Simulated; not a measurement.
# N_Si (0) in a 72-atom cell of Si (Fd-3m), part 2 of 2

How does the lattice of Si (Fd-3m) respond to N_Si at charge 0, and which states lie at the filling edge? The model is a cell of 72 host atoms with 1 Si taken out and 1 N put in.

Plane-wave PAW DFT, PBEsol and LDA; relaxation and single points of a defect supercell.

So far: Set-up; Relaxing the atoms, PBEsol.

## Step 3: Single point on the relaxed structure

Level of this step: plane-wave PAW DFT, PBEsol; single point of a neutral defect supercell on the structure relaxed with PBEsol.

This run also reports how far each state near the gap is spread, and the spin density at the nuclei.

File q0_M1.point/input.yaml:

```yaml
crystal:
  checkpoint: "../q0_M1.relax.run"
  host: checkpoint
basis:
  ecutwfc: 420
  xc_grid: 2
hamiltonian:
  xc: pbesol
kpoints:
  mp_grid: { grid: [1, 1, 1], shift: [0.25, 0.25, 0.25] }
magnetization:
  spin_polarized: true
  initial_magnetization: 1
  spin_locking: { lock_magnetization: hard }
scf:
  occupations: { method: fixed }
  max_iter: 60
output:
  forces: true
  eigenvalues: true
  charged_corrections:
    epsilon: 13.29
    static_epsilon: 13.29
    defect_position: [0.583333, 0.583333, 0.4375]
  eigenstates: { localisation: true }
  populations: true
  efg: {}
checkpoint:
  read: "../q0_M1.relax.run"
  write: "../q0_M1.point.run"
  compress: false
  write_wavefunctions: false
  write_every: 100000
```

Started as:

```console
$ dft run input.yaml --threads 4 --pin off --max-ram 6594MiB --backend cpu --events-out ev --progress --plain --runs-dir out
```

Numbers of over 12 decimals in the logs are rounded to 6 here.

Output:

```text
[...]
crystal.checkpoint: the structure is that of <dir>, a `relax` run, at its step 8: its result, under pbesol at a charge of 0 e; 72 atoms read, 0 with a starting moment; crystal.structure_sha256 for this input is
[...]
Crystal: 72 atoms, lattice volume = 1443.893 Å³
Basis set: ecut = 420 eV, 28153 PW (Γ), exchange–correlation on 160×160×216 points (8 copies of the dense FFT grid, shifted against one another)
Bands: 217, of which v1, the nominal top of the filled ones, is band 145 counted from 1 (144 counted from 0)
Symmetry: 1 space group operations
[...]
k-points: 1
[...]
Starting moments: Σ|m| = 1 μB on 72 of 72 sites; this step starts from the density that it was given
[...]
SCF iter   1: F=—  HF=-44500.085095 eV  |F-HF|=—  |Δ(HF+E_count)|=         —  Δρ=1.73e-7 (↑1.65e-7 ↓1.73e-7)  dr2=2.17e-9  dr2_m=1.06e-11  M=1.000 μB ∫|m|=1.089 μB  β_m=0.30  ethr=2.34e-12  ⟨swp⟩=3.5  Hψ=1007  notcnv=0
[...]
SCF iter   2: F=-44500.085095 eV  HF=-44500.085095 eV  |F-HF|=7.28e-12  |Δ(HF+E_count)|=  1.31e-10  Δρ=1.32e-7 (↑1.27e-7 ↓1.32e-7)  dr2=1.38e-9  dr2_m=5.65e-12  M=1.000 μB ∫|m|=1.089 μB  ethr=1.00e-12  ⟨swp⟩=1.0  Hψ=442  notcnv=0
SCF 1 converged in 2 iterations: F = -44500.085095 eV  dr2 = 1.38e-9
[...]
SCF converged after 2 iterations
Magnetization: 1.0000 μB (145.0000 up, 144.0000 down)
Absolute magnetization: 1.0909 μB (∫|ρ↑−ρ↓|, with the PAW one-centre terms)
[...]
Per-site moments (μB) at R_I (Å): [(-9.047167952791974e-5, 0.964057), (0.00165906, 0.971666), (0.000366503, 0.970013), [... 69 left out ...]
Free energy (F): -44500.085095 eV
[...]
Internal energy: -44500.085095 eV  (E = F + TS)
E sigma→0 (E₀):  -44500.085095 eV
Fermi energy:    6.150281 (↑ 6.150281, ↓ 5.932702) eV
[...]
--- Forces (eV/Å), atoms counted from 1 ---
  atom   1  Si     0.00003201    -0.00044252     0.00032505
  atom   2  Si    -0.00019676    -0.00122426    -0.00000276
  [... 10 atoms left out ...]
  atom  13  Si    -0.00086970    -0.00168417     0.00264265
  [... 15 atoms left out ...]
  atom  29  Si     0.00006805     0.00068017    -0.00004493
  [... 5 atoms left out ...]
  atom  35  N     -0.00925145    -0.00475949    -0.00775007
  atom  36  Si     0.00591555     0.00590985     0.00696243
  atom  37  Si    -0.00234367    -0.00353823    -0.00006908
  atom  38  Si     0.00123830     0.00163313    -0.00236208
  [... 2 atoms left out ...]
  atom  41  Si    -0.00182425    -0.00377989     0.00476064
  [... 2 atoms left out ...]
  atom  44  Si     0.00558003    -0.00165063    -0.00128280
  [... 12 atoms left out ...]
  atom  57  Si    -0.00016801    -0.00160298    -0.00011527
  [... 2 atoms left out ...]
  atom  60  Si    -0.00338191     0.00242484    -0.00045095
  [... 12 atoms left out ...]
  max |Σ_I F_I| component: 1.24e-5 eV/Å
--- PAW observables at the nuclei: V_zz in 10²¹ V/m², potentials from the cell's mean, atoms counted from 1 ---
  [... 24 lines on atoms farther from the defect left out ...]
  atom  13  Si V_zz =    -1.266066   η = 0.5179   by run symmetry: allowed
            electrostatic potential = -1358.171147 V   contact ρ = 12761.455291 e/Å³   contact ρ_s (e/Å³): all electrons -0.037890, valence -0.036918
  [... 30 lines on atoms farther from the defect left out ...]
  atom  29  Si V_zz =    -1.268686   η = 0.5213   by run symmetry: allowed
[...]
atom  35  N  V_zz =    +0.588999   η = 0.5577   by run symmetry: allowed
[...]
atom  36  Si V_zz =    +5.185675   η = 0.3473   by run symmetry: allowed
[...]
atom  37  Si V_zz =    -1.966449   η = 0.3087   by run symmetry: allowed
[...]
atom  38  Si V_zz =    +4.027420   η = 0.4843   by run symmetry: allowed
[...]
atom  41  Si V_zz =    -1.244141   η = 0.5382   by run symmetry: allowed
[...]
atom  44  Si V_zz =    +4.351811   η = 0.2019   by run symmetry: allowed
[...]
atom  57  Si V_zz =    -1.249467   η = 0.5350   by run symmetry: allowed
[...]
atom  60  Si V_zz =    +4.371070   η = 0.1997   by run symmetry: allowed
[...]
--- Band table (eV) ---
[...]
--- Löwdin populations: 72 sites ---
  site symbol       q [e]    m [muB]
     0     Si      3.9639     0.0007
     1     Si      3.9620     0.0026
  [... 10 atoms left out ...]
    12     Si      3.9752    -0.0010
  [... 15 atoms left out ...]
    28     Si      3.9752    -0.0009
  [... 5 atoms left out ...]
    34      N      5.7280     0.1335
    35     Si      3.7259     0.0932
    36     Si      3.9758     0.0225
    37     Si      3.6910     0.0728
  [... 2 atoms left out ...]
    40     Si      3.9725     0.0020
  [... 2 atoms left out ...]
    43     Si      3.7238     0.1137
  [... 12 atoms left out ...]
    56     Si      3.9724     0.0019
  [... 2 atoms left out ...]
    59     Si      3.7246     0.1144
  [... 12 atoms left out ...]
  spilling = 0.009266 (of n_electrons = 289.000000)
```

Elapsed: 31 s, on 4 threads of Arm Neoverse V2, shared host; peak memory 3.2 GiB.

States next to the filling edge at the first k-point, on the run's own zero (eigenstates.tsv). The participation number counts the atoms that a state is spread over, of 72; bands count from 0.

| spin | band | energy (eV) | occupation | participation | largest share on | share |
| --- | --- | --- | --- | --- | --- | --- |
| down | 138 | 5.175 | 1.00 | 58.7 | Si11 | 0.03 |
| down | 139 | 5.286 | 1.00 | 65.5 | Si71 | 0.02 |
| down | 140 | 5.381 | 1.00 | 67.2 | Si7 | 0.02 |
| down | 141 | 5.523 | 1.00 | 64.4 | Si3 | 0.02 |
| down | 142 | 5.905 | 1.00 | 67.3 | Si7 | 0.02 |
| down | 143 | 5.933 | 1.00 | 68.2 | Si51 | 0.02 |
| down | 144 | 6.290 | 0.00 | 22.5 | N35 | 0.09 |
| down | 145 | 6.816 | 0.00 | 69.6 | Si36 | 0.02 |
| down | 146 | 7.025 | 0.00 | 70.4 | Si36 | 0.02 |
| down | 147 | 7.220 | 0.00 | 69.7 | Si36 | 0.02 |
| down | 148 | 7.417 | 0.00 | 48.6 | Si44 | 0.04 |
| up | 139 | 5.271 | 1.00 | 65.2 | Si4 | 0.02 |
| up | 140 | 5.372 | 1.00 | 66.5 | Si7 | 0.02 |
| up | 141 | 5.514 | 1.00 | 64.3 | Si3 | 0.02 |
| up | 142 | 5.898 | 1.00 | 66.9 | Si7 | 0.02 |
| up | 143 | 5.918 | 1.00 | 68.0 | Si51 | 0.02 |
| up | 144 | 6.150 | 1.00 | 23.3 | N35 | 0.09 |
| up | 145 | 6.785 | 0.00 | 66.6 | Si36 | 0.03 |
| up | 146 | 7.001 | 0.00 | 69.1 | Si40 | 0.02 |
| up | 147 | 7.200 | 0.00 | 67.9 | Si36 | 0.02 |
| up | 148 | 7.368 | 0.00 | 43.5 | Si44 | 0.05 |
| up | 149 | 7.452 | 0.00 | 50.1 | Si38 | 0.05 |

Under PBEsol at one point at (¼, ¼, ¼), the highest filled state is spin up, spread over 23 of 72 atoms, and the lowest empty one, 0.14 eV above it, is spin down, spread over 22 of 72 atoms.

Valence electrons by atom (Löwdin), nearest atoms first, with the excess over far atoms of the same element, which can also hold differences between inequivalent host sites (the log counts sites from 0):

| atom | distance from the centre (Å) | electrons | excess |
| --- | --- | --- | --- |
| N35 | 0.02 | 5.728 | - |
| Si38 | 1.97 | 3.691 | -0.273 |
| Si44 | 2.03 | 3.724 | -0.240 |
| Si36 | 2.03 | 3.726 | -0.238 |
| Si60 | 2.05 | 3.725 | -0.239 |
| Si13 | 3.70 | 3.975 | 0.011 |
| Si29 | 3.71 | 3.975 | 0.011 |
| Si41 | 3.72 | 3.972 | 0.009 |

The largest moments in the atoms' spheres: N35 0.07, Si60 0.03, Si44 0.03, Si36 0.02, Si12 0.02, Si28 0.02 μB.

Contact couplings A = (2/3) μ0 ge μB gN μN ρs / (2S h), for each element's most abundant magnetic isotope:

| atom | isotope | distance from the centre (Å) | contact spin density (e/Å³) | A (MHz) |
| --- | --- | --- | --- | --- |
| N35 | 14N | 0.02 | 3.58 | 171.3 |
| Si60 | 29Si | 2.05 | 0.835 | -110.0 |
| Si44 | 29Si | 2.03 | 0.829 | -109.1 |
| Si36 | 29Si | 2.03 | 0.734 | -96.7 |
| Si12 | 29Si | 5.92 | 0.413 | -54.4 |
| Si28 | 29Si | 5.92 | 0.413 | -54.4 |
| Si4 | 29Si | 5.91 | 0.394 | -51.9 |
| Si40 | 29Si | 5.90 | 0.229 | -30.1 |
| Si19 | 29Si | 3.77 | 0.220 | -29.0 |
| Si51 | 29Si | 3.79 | 0.220 | -29.0 |

## Step 4: Levels and charges at this geometry, LDA

LDA on the same structure is run to see how far the result rests on the functional, though not on the errors that semilocal functionals share. This run also reports how far each state near the gap is spread, and the spin density at the nuclei.

q0_M1.lda/input.yaml, as its differences from q0_M1.point/input.yaml of step 3:

```diff
@@ -7,3 +7,3 @@
 hamiltonian:
-  xc: pbesol
+  xc: lda
 kpoints:
@@ -15,3 +15,3 @@
 scf:
-  occupations: { method: fixed }
+  occupations: { method: fermi_dirac, width: 0.01 }
   max_iter: 60
@@ -28,4 +28,3 @@
 checkpoint:
-  read: "../q0_M1.relax.run"
-  write: "../q0_M1.point.run"
+  write: "../q0_M1.lda.run"
   compress: false
```

Output:

```text
[...]
Crystal: 72 atoms, lattice volume = 1443.893 Å³
Basis set: ecut = 420 eV, 28153 PW (Γ), exchange–correlation on 160×160×216 points (8 copies of the dense FFT grid, shifted against one another)
Bands: 217, of which v1, the nominal top of the filled ones, is band 145 counted from 1 (144 counted from 0)
Symmetry: 1 space group operations
[...]
k-points: 1
[...]
Starting moments: Σ|m| = 1 μB on 72 of 72 sites
[...]
SCF iter   1: F=—  HF=-43597.068580 eV  |F-HF|=—  |Δ(HF+E_count)|=         —  Δρ=2.45e-2 (↑2.43e-2 ↓2.45e-2)  dr2=5.94e1  dr2_m=2.44e-3  M=1.000 μB ∫|m|=1.000 μB  β_m=0.30  ethr=3.10e-3  ⟨swp⟩=6.0  Hψ=2022  notcnv=0  defer=60
[...]
atom  57  Si V_zz =    -1.288097   η = 0.5469   by run symmetry: allowed
[...]
atom  60  Si V_zz =    +4.493235   η = 0.1980   by run symmetry: allowed
[...]
--- Band table (eV) ---
[...]
--- Löwdin populations: 72 sites ---
  site symbol       q [e]    m [muB]
     0     Si      3.9635     0.0012
     1     Si      3.9620     0.0026
[...]
12     Si      3.9747     0.0002
[...]
28     Si      3.9747     0.0003
[...]
34      N      5.7236     0.1394
    35     Si      3.7285     0.0878
    36     Si      3.9756     0.0227
    37     Si      3.6933     0.0673
[...]
40     Si      3.9721     0.0033
  [... 2 atoms left out ...]
    43     Si      3.7259     0.1056
  [... 12 atoms left out ...]
    56     Si      3.9720     0.0033
  [... 2 atoms left out ...]
    59     Si      3.7267     0.1062
  [... 12 atoms left out ...]
  spilling = 0.009290 (of n_electrons = 289.000000)
[key lines of the parts left out:]
SCF converged after 10 iterations
Magnetization: 1.0000 μB (145.0000 up, 144.0000 down)
Free energy (F): -43583.171088 eV
Fermi energy:    6.102318 (↑ 6.357962, ↓ 5.976228) eV
```

Elapsed: 51 s, on 4 threads; peak memory 3.2 GiB; 3.3 min of CPU time.

The column dr2 measures how far the density is from self-consistency, as an energy; F and HF (Harris–Foulkes) agree once it is small.

Under LDA at one point at (¼, ¼, ¼) the largest force component on this structure is 0.04 eV/Å.

Under LDA at one point at (¼, ¼, ¼), the highest filled state is spin up, spread over 23 of 72 atoms, and the lowest empty one, 0.09 eV above it, is spin down, spread over 22 of 72 atoms.

The largest moments in the atoms' spheres: N35 0.08, Si60 0.03, Si44 0.03, Si36 0.02, Si12 0.02, Si28 0.02 μB.

Contact couplings A = (2/3) μ0 ge μB gN μN ρs / (2S h), for each element's most abundant magnetic isotope:

| atom | isotope | distance from the centre (Å) | contact spin density (e/Å³) | A (MHz) |
| --- | --- | --- | --- | --- |
| N35 | 14N | 0.02 | 3.56 | 170.3 |
| Si60 | 29Si | 2.05 | 0.859 | -113.1 |
| Si44 | 29Si | 2.03 | 0.852 | -112.2 |
| Si36 | 29Si | 2.03 | 0.790 | -104.0 |
| Si12 | 29Si | 5.92 | 0.433 | -57.0 |

From the caveats of place-levels on the PBEsol run of this state at one point at (¼, ¼, ¼), each cut to its opening words:

- charge 0 (1 μB): flagged: stability check not made

## Step 5: Summary of results

```
charge                                                                     : 0
total moment                                                               : 1.00 μB, locked in the input
energy gained in the first finished relaxation of this state as set up     : 2.96 eV, from the randomly displaced start
largest displacement from the ideal sites (PBEsol)                         : 0.37 Å
neighbours of N35 (PBEsol)                                                 : Si 1.97, Si 2.03, Si 2.03, Si 2.05, Si 3.70, Si 3.70, Si 3.73, Si 3.73, Si 3.73, Si 3.75, Si 3.75 Å
move of N35 off its site                                                   : 0.02 Å
highest filled state at the first k-point (PBEsol, one point at (¼, ¼, ¼)) : spin up, spread over 23 of 72 atoms
lowest empty state at the first k-point (PBEsol, one point at (¼, ¼, ¼))   : 0.14 eV above it, spin down, spread over 22 of 72 atoms
largest contact hyperfine coupling (PBEsol, one point at (¼, ¼, ¼))        : 171 MHz (14N, N35)
highest filled state at the first k-point (LDA, one point at (¼, ¼, ¼))    : spin up, spread over 23 of 72 atoms
lowest empty state at the first k-point (LDA, one point at (¼, ¼, ¼))      : 0.09 eV above it, spin down, spread over 22 of 72 atoms
largest contact hyperfine coupling (LDA, one point at (¼, ¼, ¼))           : 170 MHz (14N, N35)
```

At charge 0 the cell relaxes by 2.96 eV from its start (a figure that depends in part on that start) in its first finished relaxation; after the last one (PBEsol) atoms stand up to 0.37 Å from the ideal sites; at the first k-point (PBEsol, one point at (¼, ¼, ¼)) the highest filled state is spread over 23 of 72 atoms and the lowest empty one lies 0.14 eV above it. place-levels (PBEsol) holds charge 0 at 1 μB, and puts (+1/0) at -0.02 eV (with band filling) and (0/−1) at 0.23 eV above the valence top, with a gap of 0.43 eV. The energy fell by 2.957 eV from the randomly displaced start; against the sites as typed, Si38 ends farthest off, by 0.37 Å, once the mean shift is taken out. Limits (PBEsol results): one k-point off the zone centre stands for the whole zone; PBEsol makes the gap too small and tends to spread out bound carriers.

[Logs are printed without paths, hosts, clocks, repeated set-up lines and the standing remarks that a program may print on its own settings, such as how far it seeks lower states.]

[Hosts, paths, dates, database ids (printed as entryN), source tags and the programs' standing remarks are cut or masked in the printed files.]

[A defect's name tells the site on which it was built; relaxed atoms can leave that site.]

[For some hosts the program warned that the k-mesh of the response run may be too coarse for force constants and the static dielectric constant; such warnings are not shown here.]
